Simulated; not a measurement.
**Ag2S (P2_1/c): a band-gap study from LDA to G0W0 at the band limit**

Wanted: the gap of Ag2S (P2_1/c) by functionals, hybrids and G0W0, carried to the basis limit, with what remains uncertain.

Method: density functionals, hybrids, G0W0, plane waves, PAW.

This is a report of a sequence of runs, with most program output left out.

In doubt: one-shot GW on d or f shells is unsure (steps 7, 8, 9, 10, 11), so the values of those runs are not to be relied on; masses and optical values from hybrid runs of this build are listed as unsure (step 10), which bears on the screening that GW takes from such a start.

## (1) The starting structure

Symmetry: P2_1/c, No. 14, monoclinic system. The conventional cell has a = 4.231 Å, b = 6.930 Å, c = 8.290 Å, α = 90.00°, β = 110.70°, γ = 90.00°. Nearest to Ag lie 3 S at 2.48 to 3.03 Å. Nearest to Ag lie 4 S at 2.55 to 2.99 Å. S has 7 Ag at 2.48 to 3.03 Å nearest. Farther neighbours and most contacts between anions are not listed.

The cell and positions come from the Crystallography Open Database and are kept as given unless a step says otherwise. The default PAW set here is soft_2. Its files were made with PBE.

## (2) LDA bands

The cheap functional maps the bands first; the places of the edges decide which points the dearer methods must see.

This step: DFT, LDA, plane waves, PAW.

Input file input.yaml:

```yaml
crystal:
  lattice:
    - [4.231, 0.0, 0.0]
    - [0.0, 6.93, 0.0]
    - [-2.9302236439, 0.0, 7.7552644279]
  atoms:
    - { symbol: Ag, position: [0.4562, 0.9831, 0.6925] }
    - { symbol: Ag, position: [0.5438, 0.4831, 0.8075] }
    - { symbol: Ag, position: [0.5438, 0.0169, 0.3075] }
    - { symbol: Ag, position: [0.4562, 0.5169, 0.1925] }
    - { symbol: Ag, position: [0.8535, 0.6787, 0.5638] }
    - { symbol: Ag, position: [0.1465, 0.1787, 0.9362] }
    - { symbol: Ag, position: [0.1465, 0.3213, 0.4362] }
    - { symbol: Ag, position: [0.8535, 0.8213, 0.0638] }
    - { symbol: S, position: [0.2388, 0.762, 0.8694] }
    - { symbol: S, position: [0.7612, 0.262, 0.6306] }
    - { symbol: S, position: [0.7612, 0.238, 0.1306] }
    - { symbol: S, position: [0.2388, 0.738, 0.3694] }
kpoints:
  mp_grid: { grid: [6, 4, 4] }
  band_path:
    path:
      - [0.0, 0.0, 0.0]
      - [0.0, 0.5, 0.0]
      - [0.0, 0.5, 0.5]
      - [0.0, 0.0, 0.5]
      - [0.0, 0.0, 0.0]
      - [-0.5, 0.0, 0.5]
      - [-0.5, 0.5, 0.5]
      - [0.0, 0.5, 0.0]
      - [-0.5, 0.5, 0.0]
      - [-0.5, 0.0, 0.0]
      - [0.0, 0.0, 0.0]
    npoints: 10
hamiltonian:
  xc: lda
scf:
  occupations: { method: fermi_dirac, width: 0.02 }
  n_extra_bands: 8
output:
  eigenvalues: true
  write_density: true
  write_potential: true
  elf: true
  volumetric_format: npy
```

Run with:

```sh
> dft run input.yaml --threads 3 --pin off --max-ram 92160MiB --backend cuda --events-out ev --progress --plain --runs-dir out --devices 1 --max-vram 13GiB
```

The job ended after 20 s (1 × NVIDIA H100 80GB HBM3 (shared by 6 runs) with 3 threads of AMD EPYC 7R13 (Zen 3), shared host; peak memory 1.3 GiB; 43 s of CPU time).

Numbers from this step:

| Item | Value |
| --- | --- |
| filled bands | 88 |
| gap | 0.5727 eV |
| valence top at | k = (-0.100, 0.000, 0.000) |
| conduction bottom at | Γ |
| least direct gap | 0.6026 eV |

The gap is indirect, with the least direct gap 0.03 eV higher.

Electronic bands along the path, in eV, zero at the top of the highest nominally filled band:

| point | band 85 | band 86 | band 87 | band 88 | band 89 | band 90 | band 91 | band 92 |
| --- | --- | --- | --- | --- | --- | --- | --- | --- |
| Γ | -0.74 | -0.58 | -0.12 | -0.03 | 0.57 | 0.86 | 2.36 | 2.83 |
| halfway | -0.68 | -0.49 | -0.13 | -0.06 | 0.88 | 1.11 | 1.52 | 1.92 |
| Z | -0.56 | -0.56 | -0.11 | -0.11 | 1.09 | 1.09 | 1.47 | 1.47 |
| halfway | -0.52 | -0.52 | -0.32 | -0.32 | 1.43 | 1.43 | 1.77 | 1.77 |
| D | -0.54 | -0.54 | -0.36 | -0.36 | 1.84 | 1.84 | 1.94 | 1.94 |
| halfway | -0.63 | -0.63 | -0.33 | -0.33 | 1.44 | 1.44 | 2.43 | 2.43 |
| B | -0.72 | -0.72 | -0.32 | -0.32 | 1.48 | 1.48 | 2.36 | 2.36 |
| halfway | -0.75 | -0.64 | -0.35 | -0.17 | 0.93 | 1.41 | 2.05 | 2.85 |
| Γ | -0.74 | -0.58 | -0.12 | -0.03 | 0.57 | 0.86 | 2.36 | 2.83 |
| halfway | -1.25 | -0.78 | -0.62 | -0.37 | 1.47 | 2.17 | 2.58 | 3.29 |
| A | -1.40 | -1.40 | -0.62 | -0.62 | 2.37 | 2.37 | 2.79 | 2.79 |
| halfway | -1.31 | -1.31 | -0.44 | -0.44 | 2.25 | 2.25 | 2.82 | 2.82 |
| E | -0.72 | -0.72 | -0.65 | -0.65 | 2.21 | 2.21 | 2.84 | 2.84 |
| halfway | -0.80 | -0.80 | -0.45 | -0.45 | 2.18 | 2.18 | 2.60 | 2.60 |
| Z | -0.56 | -0.56 | -0.11 | -0.11 | 1.09 | 1.09 | 1.47 | 1.47 |
| halfway | -0.80 | -0.80 | -0.37 | -0.37 | 1.82 | 1.82 | 2.67 | 2.67 |
| C2 | -1.03 | -1.03 | -0.31 | -0.31 | 1.06 | 1.06 | 2.28 | 2.28 |
| halfway | -1.12 | -0.72 | -0.62 | -0.32 | 1.62 | 1.70 | 1.76 | 1.88 |
| Y2 | -0.99 | -0.93 | -0.30 | -0.21 | 0.89 | 1.64 | 1.77 | 2.38 |
| halfway | -0.98 | -0.85 | -0.83 | -0.04 | 1.39 | 2.30 | 2.68 | 2.73 |
| Γ | -0.74 | -0.58 | -0.12 | -0.03 | 0.57 | 0.86 | 2.36 | 2.83 |

Electrostatic potential energy in the ac plane at fractional y = 0.238, with atoms of S within 0.2 Å of it. With pseudopotentials it is smooth inside the atoms' cores, unlike the true potential.

Ten even steps from '_' (-27 eV) to '@' (16 eV), each cell a mean:
```
==..__..--**%%@@@@@@@@@@@@##
::____..==##@@@@@@@@@@@@%%**
::..::--**%%@@@@@@@@@@@@%%**
++==++##%%@@@@@@@@@@@@@@%%##
%%%%%%@@@@@@@@@@@@@@@@@@@@%%
%%@@@@@@@@@@@@@@@@@@%%####%%
%%@@@@@@@@@@@@@@@@##==::--++
%%@@@@@@@@@@@@@@##::______--
%%@@@@@@@@@@@@%%==__....__==
@@@@@@@@@@@@@@##--______::##
@@%%%%##%%%%@@%%++::::--##%%
%%**====++%%@@%%%%####%%@@@@
++--::::==##@@@@@@@@@@@@@@%%
==::..::++%%@@@@@@@@@@@@@@##
==----++##@@@@@@@@@@@@@@%%##
**++**%%@@@@@@@@@@@@@@@@@@%%
%%%%@@@@@@@@@@@@@@@@@@@@@@%%
@@@@@@@@@@@@@@@@@@@@%%####%%
%%@@@@@@@@@@@@@@@@##==::--++
%%@@@@@@@@@@@@@@##::______--
%%@@@@@@@@@@@@%%--__..::__--
@@@@@@@@@@@@@@##--______::**
@@%%##**##%%%%##++::..--**%%
##++----==##%%%%%%####%%@@@@
```
Columns run along a (4.2 Å; values clipped at the 3rd and 97th percentile), rows up along c (8.3 Å). Atoms in or near the plane, at fractional coordinates: S at (0.76, 0.63), S at (0.76, 0.13).

Valence density in the ac plane at fractional y = 0.238, with atoms of S within 0.2 Å of it. It is the smooth field of the valence electrons, not physical close to the nuclei.

Ten steps, logarithmic in the rise over the least value, from '0' (0 e/Å³) to '9' (10 e/Å³), each cell a mean:
```
68997421111123
89996310000124
78874200000124
56542100000123
33210000001223
22100000123333
31000001234444
31000012344454
31000113453354
21111123454454
22333223455442
34665322333322
57876321111112
68875310000023
67763100000124
45431000000123
22210000011222
21100000123333
31000001234444
31000012344454
31000113443354
21111223454454
23444323455443
46776423333322
```
Columns run along a (4.2 Å), rows up along c (8.3 Å). Atoms in or near the plane, at fractional coordinates: S at (0.76, 0.63), S at (0.76, 0.13).

## (3) LDA+SOC

Spin-orbit coupling can split or shift the edges; a non-collinear run measures by how much.

This step: DFT, LDA with spin-orbit coupling, plane waves, PAW.

input.yaml, as its differences from that of step 2:

```diff
@@ -26,10 +26,8 @@
       - [0.0, 0.0, 0.5]
-      - [0.0, 0.0, 0.0]
       - [-0.5, 0.0, 0.5]
       - [-0.5, 0.5, 0.5]
-      - [0.0, 0.5, 0.0]
       - [-0.5, 0.5, 0.0]
       - [-0.5, 0.0, 0.0]
-      - [0.0, 0.0, 0.0]
-    npoints: 10
+      - [-0.1, 0.0, 0.0]
+    npoints: 1
 hamiltonian:
@@ -38,8 +36,7 @@
   occupations: { method: fermi_dirac, width: 0.02 }
-  n_extra_bands: 8
+  n_extra_bands: 16
+magnetization:
+  noncollinear: true
+  spin_orbit: true
 output:
   eigenvalues: true
-  write_density: true
-  write_potential: true
-  elf: true
-  volumetric_format: npy
```

Wall time 23 s (1 × NVIDIA H100 80GB HBM3 (shared by 6 runs) with 3 threads); peak memory 1.3 GiB.

This step gave:

```
gap                  : 0.5714 eV
valence top at       : k = (-0.100, 0.000, 0.000)
conduction bottom at : Γ
least direct gap     : 0.5934 eV
```

The gap is that of LDA.

## (4) HSE06

HSE06 mixes in a quarter of exact exchange at short range. Exchange couples all pairs of k points, which makes a full band path dear, so levels are read on the mesh and at chosen points.

This step: DFT, HSE06, plane waves, PAW.

input.yaml, as its differences from that of step 3:

```diff
@@ -19,3 +19,3 @@
 kpoints:
-  mp_grid: { grid: [6, 4, 4] }
+  mp_grid: { grid: [4, 2, 2] }
   band_path:
@@ -33,10 +33,11 @@
 hamiltonian:
-  xc: lda
+  xc: hse06
 scf:
-  occupations: { method: fermi_dirac, width: 0.02 }
-  n_extra_bands: 16
-magnetization:
-  noncollinear: true
-  spin_orbit: true
+  occupations: { method: fixed }
+  n_extra_bands: 8
 output:
   eigenvalues: true
+  write_density: true
+  write_potential: true
+  elf: true
+  volumetric_format: npy
```

Wall time 46 s (1 × NVIDIA H100 80GB HBM3 (shared by 6 runs) with 3 threads); peak memory 1.6 GiB.

This step gave:

- gap: 1.279 eV
- valence top at: k = (-0.100, 0.000, 0.000)
- conduction bottom at: Γ
- least direct gap: 1.296 eV

The gap stands +0.71 eV against LDA.

## (5) PBE0

PBE0 keeps its quarter of exact exchange at all distances, which suits crystals with ε∞ near 4 best.

This step: DFT, PBE0, plane waves, PAW.

input.yaml, as its differences from that of step 4:

```diff
@@ -33,3 +33,3 @@
 hamiltonian:
-  xc: hse06
+  xc: pbe0
 scf:
@@ -39,5 +39 @@
   eigenvalues: true
-  write_density: true
-  write_potential: true
-  elf: true
-  volumetric_format: npy
```

The job ended after 48 s (1 × NVIDIA H100 80GB HBM3 (shared by 6 runs) with 3 threads; peak memory 1.6 GiB; 62 s of CPU time).

This step gave:

| Quantity | Value |
| --- | --- |
| gap | 1.933 eV |
| valence top at | k = (-0.100, 0.000, 0.000) |
| conduction bottom at | Γ |
| least direct gap | 1.950 eV |

The gap stands +1.36 eV against LDA.

## (6) Dielectric tensor

The response to a uniform field gives ε∞, a yardstick for the screening that GW builds on its mesh.

This step: dielectric response by perturbation theory, LDA, plane waves, PAW.

input.yaml, as its differences from that of step 5:

```diff
@@ -19,21 +19,7 @@
 kpoints:
-  mp_grid: { grid: [4, 2, 2] }
-  band_path:
-    path:
-      - [0.0, 0.0, 0.0]
-      - [0.0, 0.5, 0.0]
-      - [0.0, 0.5, 0.5]
-      - [0.0, 0.0, 0.5]
-      - [-0.5, 0.0, 0.5]
-      - [-0.5, 0.5, 0.5]
-      - [-0.5, 0.5, 0.0]
-      - [-0.5, 0.0, 0.0]
-      - [-0.1, 0.0, 0.0]
-    npoints: 1
+  mp_grid: { grid: [6, 4, 4] }
 hamiltonian:
-  xc: pbe0
+  xc: lda
 scf:
   occupations: { method: fixed }
-  n_extra_bands: 8
-output:
-  eigenvalues: true
+dielectric: {}
```

Wall time 5.3 min (1 × NVIDIA H100 80GB HBM3 (shared by 6 runs) with 3 threads); peak memory 16 GiB.

Numbers from this step:

```
stated error of ε∞ : 0.28
```

One over ε∞ averages 0.08, well under the quarter of exact exchange in PBE0, which by this rule of thumb may open the gap too far, though a start with so narrow a gap overstates ε∞.

High-frequency dielectric tensor:

```
13.00  0.00 -0.10
 0.00 12.42  0.00
-0.10  0.00 14.36
```

## (7) G0W0, 4×2×2 mesh, 171 empty bands, screening to 48 eV

Now the one-shot GW correction: screening in the RPA, then the self-energy of the levels asked for.

This step: G0W0 on LDA, plane waves, PAW.

input.yaml, as its differences from that of step 6:

```diff
@@ -19,3 +19,3 @@
 kpoints:
-  mp_grid: { grid: [6, 4, 4] }
+  mp_grid: { grid: [4, 2, 2] }
 hamiltonian:
@@ -24,2 +24,7 @@
   occupations: { method: fixed }
-dielectric: {}
+gw:
+  n_empty_bands: 171
+  ecut_chi: 48
+  qp_bands: [v4, c4]
+  qp_kpoints: band_edges
+  screening: { model: contour_deformation }
```

The job ended after 18 s (1 × NVIDIA H100 80GB HBM3 (shared by 6 runs) with 3 threads; peak memory 1.5 GiB; 32 s of CPU time).

This step gave:

* bands summed: 259
* RPA ε∞ on this mesh (eigenvalues): 15.94, 17.00, 24.19
* plane waves in the screening matrix: 173
* G0W0 gap on the mesh: 0.9565 eV
* k of the valence top: 0, 0, 0
* k of the conduction bottom: 0, 0, 0
* starting gap on the mesh: 0.5986 eV
* least direct G0W0 gap on the computed points: 0.9565 eV

The gap on the mesh goes from 0.60 eV to 0.96 eV, a correction of +0.36 eV. Between the two edge states, bare exchange in place of the xc potential would open the gap by 4.71 eV, and correlation takes back 4.36 eV. The start differs from the 0.57 eV found before because this mesh misses an edge.

## (8) G0W0, 4×2×2 mesh, 485 empty bands, screening to 96 eV

Bands and screening cutoff are moved together, since each hides the error of the other.

input.yaml, as its differences from that of step 7:

```diff
@@ -25,4 +25,4 @@
 gw:
-  n_empty_bands: 171
-  ecut_chi: 48
+  n_empty_bands: 485
+  ecut_chi: 96
   qp_bands: [v4, c4]
```

Run time: 27 s. Hardware: 1 × NVIDIA H100 80GB HBM3 (shared by 6 runs) with 3 threads; peak memory 2.2 GiB; 45 s of CPU time.

This step gave:

| Item | Value |
| --- | --- |
| bands summed | 573 |
| RPA ε∞ on this mesh (eigenvalues) | 15.81, 16.89, 23.91 |
| plane waves in the screening matrix | 501 |
| G0W0 gap on the mesh | 0.9740 eV |
| k of the valence top | 0, 0, 0 |
| k of the conduction bottom | 0, 0, 0 |
| starting gap on the mesh | 0.5986 eV |
| least direct G0W0 gap on the computed points | 0.9740 eV |

Against the run with 4×2×2 mesh, 171 empty bands, screening to 48 eV, the gap moves by +0.017 eV.

## (9) G0W0, 4×2×2 mesh, 1045 empty bands, screening to 160 eV

input.yaml, as its differences from that of step 8:

```diff
@@ -25,4 +25,4 @@
 gw:
-  n_empty_bands: 485
-  ecut_chi: 96
+  n_empty_bands: 1045
+  ecut_chi: 160.0
   qp_bands: [v4, c4]
```

Elapsed: 2.6 min, on 1 × NVIDIA H100 80GB HBM3 (shared by 6 runs) with 3 threads; peak memory 4.4 GiB; 5 min of CPU time.

This step gave:

- bands summed: 1133
- RPA ε∞ on this mesh (eigenvalues): 15.78, 16.85, 23.84
- plane waves in the screening matrix: 1043
- q-points in the mesh: 16
- G0W0 gap on the mesh: 0.9785 eV
- k of the valence top: 0, 0, 0
- k of the conduction bottom: 0, 0, 0
- starting gap on the mesh: 0.5986 eV
- Z at the valence top: 0.7284
- Z at the conduction bottom: 0.7416
- least direct G0W0 gap on the computed points: 0.9785 eV

Against the run with 4×2×2 mesh, 485 empty bands, screening to 96 eV, the gap moves by +0.005 eV.

Limits: finite bands, cutoff and mesh; d shell near the gap, gap tends to lie low; no spin-orbit coupling; coarse k mesh. v1 is the top filled band, c1 the lowest empty one. Levels before and after the correction, in eV, zero at the valence-band top of each column:

```csv
,conduction bottom,valence top
Kohn-Sham,0.60,0.00
G0W0,0.98,0.00
```

|  | level | occupation | energy (eV) |
| --- | --- | --- | --- |
| Kohn-Sham | Γ v4 | 2 | -0.711 |
| Kohn-Sham | Γ v3 | 2 | -0.554 |
| Kohn-Sham | Γ v2 | 2 | -0.091 |
| Kohn-Sham | Γ v1 | 2 | 0.000 |
| Kohn-Sham | Γ c1 | 0 | 0.599 |
| Kohn-Sham | Γ c2 | 0 | 0.882 |
| Kohn-Sham | Γ c3 | 0 | 2.378 |
| Kohn-Sham | Γ c4 | 0 | 2.852 |
| G0W0 | Γ v4 | 2 | -0.762 |
| G0W0 | Γ v3 | 2 | -0.598 |
| G0W0 | Γ v2 | 2 | -0.103 |
| G0W0 | Γ v1 | 2 | 0.000 |
| G0W0 | Γ c1 | 0 | 0.978 |
| G0W0 | Γ c2 | 0 | 1.381 |
| G0W0 | Γ c3 | 0 | 2.864 |
| G0W0 | Γ c4 | 0 | 3.453 |

How the two edges are built up, in eV (the quasiparticle level is the starting level plus Σx plus Σc less Vxc):

```csv
run,edge,start,Σx,Σc,Vxc,Z,QP
259 bands,valence top,11.70,-25.46,3.18,-22.56,0.74,11.99
259 bands,conduction bottom,12.30,-20.40,-1.18,-22.22,0.75,12.94
573 bands,valence top,11.70,-25.46,2.84,-22.56,0.73,11.65
573 bands,conduction bottom,12.30,-20.40,-1.49,-22.22,0.74,12.63
1133 bands,valence top,11.70,-25.46,2.65,-22.56,0.73,11.46
1133 bands,conduction bottom,12.30,-20.40,-1.68,-22.22,0.74,12.44
```

## (10) G0W0@HSE06, 4×2×2 mesh, 1045 empty bands, screening to 160 eV

The same correction from a different start measures what one shot leaves open.

This step: G0W0 on HSE06, plane waves, PAW.

input.yaml, as its differences from that of step 9:

```diff
@@ -21,3 +21,3 @@
 hamiltonian:
-  xc: lda
+  xc: hse06
 scf:
```

It took 5.1 min on 1 × NVIDIA H100 80GB HBM3 (shared by 6 runs) with 3 threads; peak memory 4.7 GiB; 7.4 min of CPU time.

Numbers from this step:

* bands summed: 1133
* RPA ε∞ on this mesh (eigenvalues): 8.007, 8.930, 9.860
* plane waves in the screening matrix: 1043
* G0W0 gap on the mesh: 1.399 eV
* k of the valence top: 0, 0, 0
* k of the conduction bottom: 0, 0, 0
* starting gap on the mesh: 1.296 eV
* least direct G0W0 gap on the computed points: 1.399 eV

Against the run with 4×2×2 mesh, 1045 empty bands, screening to 160 eV on LDA, the gap moves by +0.42 eV, while the start moved by +0.70 eV.

## (11) G0W0@LDA, 4×2×2 mesh, 1045 empty bands, screening to 160 eV, plasmon pole

A plasmon pole stands in for the full frequency dependence of the screening; this run shows what that costs in accuracy.

This step: G0W0 on LDA, plane waves, PAW.

input.yaml, as its differences from that of step 10:

```diff
@@ -21,3 +21,3 @@
 hamiltonian:
-  xc: hse06
+  xc: lda
 scf:
@@ -29,2 +29,2 @@
   qp_kpoints: band_edges
-  screening: { model: contour_deformation }
+  screening: { model: godby_needs }
```

The job ended after 2.6 min (1 × NVIDIA H100 80GB HBM3 (shared by 6 runs) with 3 threads; peak memory 5.2 GiB).

Numbers from this step:

```
bands summed                                 : 1133
plasmon-pole fit frequency                   : 32.67 eV
RPA ε∞ on this mesh (eigenvalues)            : 15.78, 16.85, 23.84
plane waves in the screening matrix          : 1043
G0W0 gap on the mesh                         : 1.004 eV
k of the valence top                         : 0, 0, 0
k of the conduction bottom                   : 0, 0, 0
starting gap on the mesh                     : 0.5986 eV
least direct G0W0 gap on the computed points : 1.004 eV
```

Against the run with 4×2×2 mesh, 1045 empty bands, screening to 160 eV, the gap moves by +0.03 eV.

(Continued in part 2 of 2.)

[Paths, hosts, dates, memory and timing lines, banners, echoed tables and standing remarks are left out of the program output.]

[Logs are printed without paths, hosts, clocks, repeated set-up lines and the standing remarks that a program may print on its own settings, such as how far it seeks lower states.]

[Runs of the session that timed out or met a known fault of the program may be left out.]

[Cells called generated may have been cut or substituted from an entry of the Crystallography Open Database or the Materials Project.]

[Hosts, paths, dates, database ids (printed as entryN), source tags and the programs' standing remarks are cut or masked in the printed files.]
